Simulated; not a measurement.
## AlAu (Pm-3m): the cell at rest

Task: relax AlAu (Pm-3m) tightly.

Main program and level: unnamed code; DFT LDA, scalar-relativistic, plane waves, norm-conserving pseudopotentials.

Most raw output is cut from this account.

## (1) The structure

Symmetry: Pm-3m, No. 221, cubic system. Conventional cell: a = 3.224 Å, b = 3.224 Å, c = 3.224 Å, α = 90.00°, β = 90.00°, γ = 90.00°. Al has 8 Au at 2.79 Å nearest. Au has 8 Al at 2.79 Å nearest. Farther neighbours are not listed.

Structure file:

```cif
data_structure
_symmetry_space_group_name_H-M 'P 1'
_symmetry_Int_Tables_number 1
_cell_length_a 3.2239
_cell_length_b 3.2239
_cell_length_c 3.2239
_cell_angle_alpha 90.000
_cell_angle_beta 90.000
_cell_angle_gamma 90.000
_cell_volume 33.51
loop_
_atom_site_label
_atom_site_type_symbol
_atom_site_fract_x
_atom_site_fract_y
_atom_site_fract_z
_atom_site_occupancy
Al1 Al 0.00000 0.00000 0.00000 1
Au2 Au 0.50000 0.50000 0.50000 1
```

## (2) Probe on a coarse mesh

First a cheap look: the gap decides the mesh and the occupations, the pressure tells how far the cell has to move.

File input.yaml:

```yaml
crystal:
  lattice:
    - [3.223942, 0.0, 0.0]
    - [0.0, 3.223942, 0.0]
    - [0.0, 0.0, 3.223942]
  atoms:
    - { symbol: Al, position: [0.0, 0.0, 0.0] }
    - { symbol: Au, position: [0.5, 0.5, 0.5] }
kpoints:
  mp_grid: { grid: [6, 6, 6] }
hamiltonian:
  xc: lda
  pseudopotentials: { kind: nc }
scf:
  occupations: { method: gaussian, width: 0.1 }
output:
  forces: true
  stress: true
  eigenvalues: true
```

The run is started by

```sh
$ dft run input.yaml --threads 4 --pin off --max-ram 7168MiB --backend cpu --events-out ev --progress --plain --runs-dir out
```

Wall time 0.79 s (4 threads of Arm Neoverse V1, shared host); peak memory 0.3 GiB.

Numbers from this step:

```
pressure          : -8.498 GPa
volume per atom   : 16.75 Å³
gap on the k-mesh : 0 eV
```

The coarse mesh shows no gap and a pressure of -8.5 GPa.

## (3) Coarse relaxation

A rough relaxation comes first, because large forces or stress need no tight tolerances yet.

Edit input.yaml of step 2 so:

```diff
@@ -19 +19,6 @@
   eigenvalues: true
+relax:
+  adjacent_minimum: "off"
+  f_tol: 0.05
+  max_steps: 80
+  cell: { stress_tol: 0.5 }
```

Wall time 4.6 s (4 threads); peak memory 0.32 GiB; 16 s of CPU time.

The steps of the relaxation:

```csv
step,energy less that of the first step (eV),largest force component (eV/Å),pressure (GPa),volume (Å³)
1,0.0000,0.0000,-8.50,33.51
2,0.0109,0.0000,11.93,29.19
3,-0.0619,0.0000,-1.22,31.57
4,-0.0629,0.0000,0.18,31.26
5*,-0.0628,0.0000,0.17,31.26
```

Relaxation steps marked * repeat the geometry before them on a plane-wave basis chosen anew for their cell, so energy and pressure can jump there. Relaxation step 2 was tried and not accepted.

The run keeps the 48 symmetry operations that it works with, so distortions that break them were not tested.

```csv
"conventional cell, symmetrised",before,after,change
a (Å),3.224,3.150,-2.3 %
b (Å),3.224,3.150,-2.3 %
c (Å),3.224,3.150,-2.3 %
volume (Å³/atom),16.75,15.63,-6.7 %
```

Final coordinates:

```xyz
2
Lattice="3.1502 0.0000 0.0000 0.0000 3.1502 0.0000 0.0000 0.0000 3.1502" Properties=species:S:1:pos:R:3 pbc="T T T"
Al    0.0000    0.0000    0.0000
Au    1.5751    1.5751    1.5751
```

This step gave:

* pressure: 0.1724 GPa
* volume per atom: 15.63 Å³

In this step the volume went from 16.75 to 15.63 Å³/atom.

## (4) Bringing the structure to rest

The cell and atoms are relaxed, since residual forces and stress would shift the frequencies.

File input.yaml:

```yaml
crystal:
  lattice:
    - [3.1501768741, 0.0, 0.0]
    - [0.0, 3.1501768741, 0.0]
    - [0.0, 0.0, 3.1501768741]
  atoms:
    - { symbol: Al, position: [0.0, 0.0, 0.0] }
    - { symbol: Au, position: [0.5, 0.5, 0.5] }
kpoints:
  mp_grid: { grid: [12, 12, 12] }
hamiltonian:
  xc: lda
  pseudopotentials: { kind: nc }
scf:
  occupations: { method: gaussian, width: 0.1 }
output:
  forces: true
  stress: true
  eigenvalues: true
  write_density: true
  write_potential: true
  elf: true
  volumetric_format: npy
relax:
  adjacent_minimum: "off"
  f_tol: 0.005
  max_steps: 80
  cell: { stress_tol: 0.05 }
```

Wall time 12 s (4 threads); peak memory 0.41 GiB; 46 s of CPU time.

Little changed from the start: no atom moved by 0.005 Å and no cell edge by 0.1 %.

Numbers from this step:

| Property | Result |
| --- | --- |
| pressure | -0.001883 GPa |
| volume per atom | 15.59 Å³ |

Electrostatic potential energy in the ac plane at fractional y = 0.500, with atoms of Au within 0.2 Å of it. With pseudopotentials it is smooth inside the atoms' cores, unlike the true potential.

Ten even steps from '0' (-161 eV) to '9' (17 eV):
```
9999999999999999
9999999999999999
9999999999999999
9999998888899999
9999987555789999
9999874212478999
9999852000258999
9999851000158999
9999852000258999
9999874212478999
9999987555789999
9999998888899999
9999999999999999
9999999999999999
9999999999999999
9999999999999999
```
Columns run along a (3.1 Å; values clipped at the 3rd and 97th percentile), rows up along c (3.1 Å). Atoms in or near the plane, at fractional coordinates: Au at (0.50, 0.50).

Valence density in the ac plane at fractional y = 0.500, with atoms of Au within 0.2 Å of it. It is the smooth field of the valence electrons, not physical close to the nuclei.

Values in e/Å³, 16 rows by 16 columns:
```
 0  0  0  0  0  0  0  0  0  0  0  0  0  0  0  0
 0  0  0  0  0  0  0  0  0  0  0  0  0  0  0  0
 0  0  0  0  0  0  1  1  1  1  1  0  0  0  0  0
 0  0  0  0  1  1  1  2  2  2  1  1  1  0  0  0
 0  0  0  0  1  2  3  6  7  6  3  2  1  0  0  0
 0  0  0  1  1  3  7 10 11 10  7  3  1  1  0  0
 0  0  0  1  2  6 10  9  6  9 10  6  2  1  0  0
 0  0  0  1  2  7 11  6  1  6 11  7  2  1  0  0
 0  0  0  1  2  6 10  9  6  9 10  6  2  1  0  0
 0  0  0  1  1  3  7 10 11 10  7  3  1  1  0  0
 0  0  0  0  1  2  3  6  7  6  3  2  1  0  0  0
 0  0  0  0  1  1  1  2  2  2  1  1  1  0  0  0
 0  0  0  0  0  0  1  1  1  1  1  0  0  0  0  0
 0  0  0  0  0  0  0  0  0  0  0  0  0  0  0  0
 0  0  0  0  0  0  0  0  0  0  0  0  0  0  0  0
 0  0  0  0  0  0  0  0  0  0  0  0  0  0  0  0
```
Columns run along a (3.1 Å), rows up along c (3.1 Å). Atoms in or near the plane, at fractional coordinates: Au at (0.50, 0.50).

ELF in the ac plane at fractional y = 0.500, with atoms of Au within 0.2 Å of it. It is the smooth field of the valence electrons, not physical close to the nuclei.

Ten even steps from '0' (0.00) to '9' (0.75):
```
3443333222333344
4444333333333444
3344444444444443
3334445676544433
3334468999864433
2334589999985433
2234699525996432
2234799202997432
2234699525996432
2334589999985433
3334468999864433
3334445676544433
3344444444444443
4444333333333444
3443333222333344
3343332222233343
```
Columns run along a (3.1 Å), rows up along c (3.1 Å). Atoms in or near the plane, at fractional coordinates: Au at (0.50, 0.50).

In this step the volume went from 15.63 to 15.59 Å³/atom.

## (5) Tight relaxation

Phonons need a cell at rest on their own settings, so the relaxation is repeated with tight tolerances on forces and stress, using the mesh and the filling of the phonon run that follows.

File input.yaml:

```yaml
crystal:
  lattice:
    - [3.1476133278, 0.0, 0.0]
    - [0.0, 3.1476133278, 0.0]
    - [0.0, 0.0, 3.1476133278]
  atoms:
    - { symbol: Al, position: [0.0, 0.0, 0.0] }
    - { symbol: Au, position: [0.5, 0.5, 0.5] }
kpoints:
  mp_grid: { grid: [12, 12, 12] }
hamiltonian:
  xc: lda
  pseudopotentials: { kind: nc }
scf:
  occupations: { method: methfessel_paxton, width: 0.15 }
output:
  forces: true
  stress: true
  eigenvalues: true
relax:
  adjacent_minimum: "off"
  f_tol: 0.001
  max_steps: 60
  cell: { stress_tol: 0.01 }
```

It took 13 s on 4 threads; peak memory 0.4 GiB; 46 s of CPU time.

Little changed from the start: no atom moved by 0.005 Å and no cell edge by 0.1 %.

This step gave:

- pressure: -1.05e-4 GPa

The forces vanish by symmetry and the pressure is 0.000 GPa, within the tolerances set. The cell now holds 15.59 Å³/atom.

## (6) Results

```
space group after relaxation (within 0.01 Å) : Pm-3m
lattice constant a                           : 3.147 Å
lattice constant b                           : 3.147 Å
lattice constant c                           : 3.147 Å
volume per atom                              : 15.6 Å³
```

The forces vanish by symmetry and the pressure is 0.000 GPa, within the tolerances set. The cell now holds 15.59 Å³/atom. The relaxation keeps the symmetry of its start, so it says nothing on stability against lower symmetry. Spin-orbit coupling is left out, which can matter for the heavy elements here.

[Logs are printed without paths, hosts, clocks, repeated set-up lines and the standing remarks that a program may print on its own settings, such as how far it seeks lower states.]

[Hosts, paths, dates, database ids (printed as entryN), source tags and the programs' standing remarks are cut or masked in the printed files.]
